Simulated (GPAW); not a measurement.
Two runs on Li2Se (Fm-3m).

```cif
data_structure
_symmetry_space_group_name_H-M 'P 1'
_symmetry_Int_Tables_number 1
_cell_length_a 4.2462
_cell_length_b 4.2462
_cell_length_c 4.2462
_cell_angle_alpha 60.000
_cell_angle_beta 60.000
_cell_angle_gamma 60.000
_cell_volume 54.14
loop_
_atom_site_label
_atom_site_type_symbol
_atom_site_fract_x
_atom_site_fract_y
_atom_site_fract_z
_atom_site_occupancy
Li1 Li 0.25000 0.25000 0.25000 1
Li2 Li 0.75000 0.75000 0.75000 1
Se3 Se 0.00000 0.00000 0.00000 1
```

The cell and positions come from the Crystallography Open Database and are kept as given unless a step says otherwise.

The first (GPAW, G0W0 on PBE, PAW, 4×4×4 mesh, 225 bands, screening to 150 eV, Godby-Needs plasmon pole) moved the gap on the mesh from 2.97 eV to 4.42 eV.

Question: What gap does the second give (GPAW, one-shot PBE0 on PBE, PAW, 4×4×4 mesh, static)?

4.49 eV, that is +0.06 eV from the first. A hybrid holds a fixed share of exchange, and no screening is computed.

The 4×4×4 mesh is coarse for this cell, which bears on the long-range parts of exchange and screening.

Wall times in the study that this comes from, which may hold more runs than are used here (GPAW, Li2Se, 3 atoms, cutoff 600 eV), all on 4 MPI ranks of Arm Neoverse V2, shared host:

| run | level | k-mesh | bands | screening cutoff | frequencies | wall time |
| --- | --- | --- | --- | --- | --- | --- |
| SCF | PBE | 8×8×8 | – | – | – | 4.5 s |
| states at fixed density | PBE | 4×4×4 | 495 | – | – | 14 s |
| G0W0 | PBE | 4×4×4 | 225 | 150 eV | plasmon pole | 57 s |
| hybrid levels | PBE0 on PBE | 4×4×4 | – | – | – | 2.8 s |

Each time is that of one step. Some steps read the files of earlier runs, which need not all be listed here.

[Paths, hosts, dates, memory and timing lines, banners, echoed tables and standing remarks are left out of the program output.]

[Logs are printed without paths, hosts, clocks, repeated set-up lines and the standing remarks that a program may print on its own settings, such as how far it seeks lower states.]

[Runs of the session that timed out or met a known fault of the program may be left out.]

[Hosts, paths, dates, database ids (printed as entryN), source tags and the programs' standing remarks are cut or masked in the printed files.]
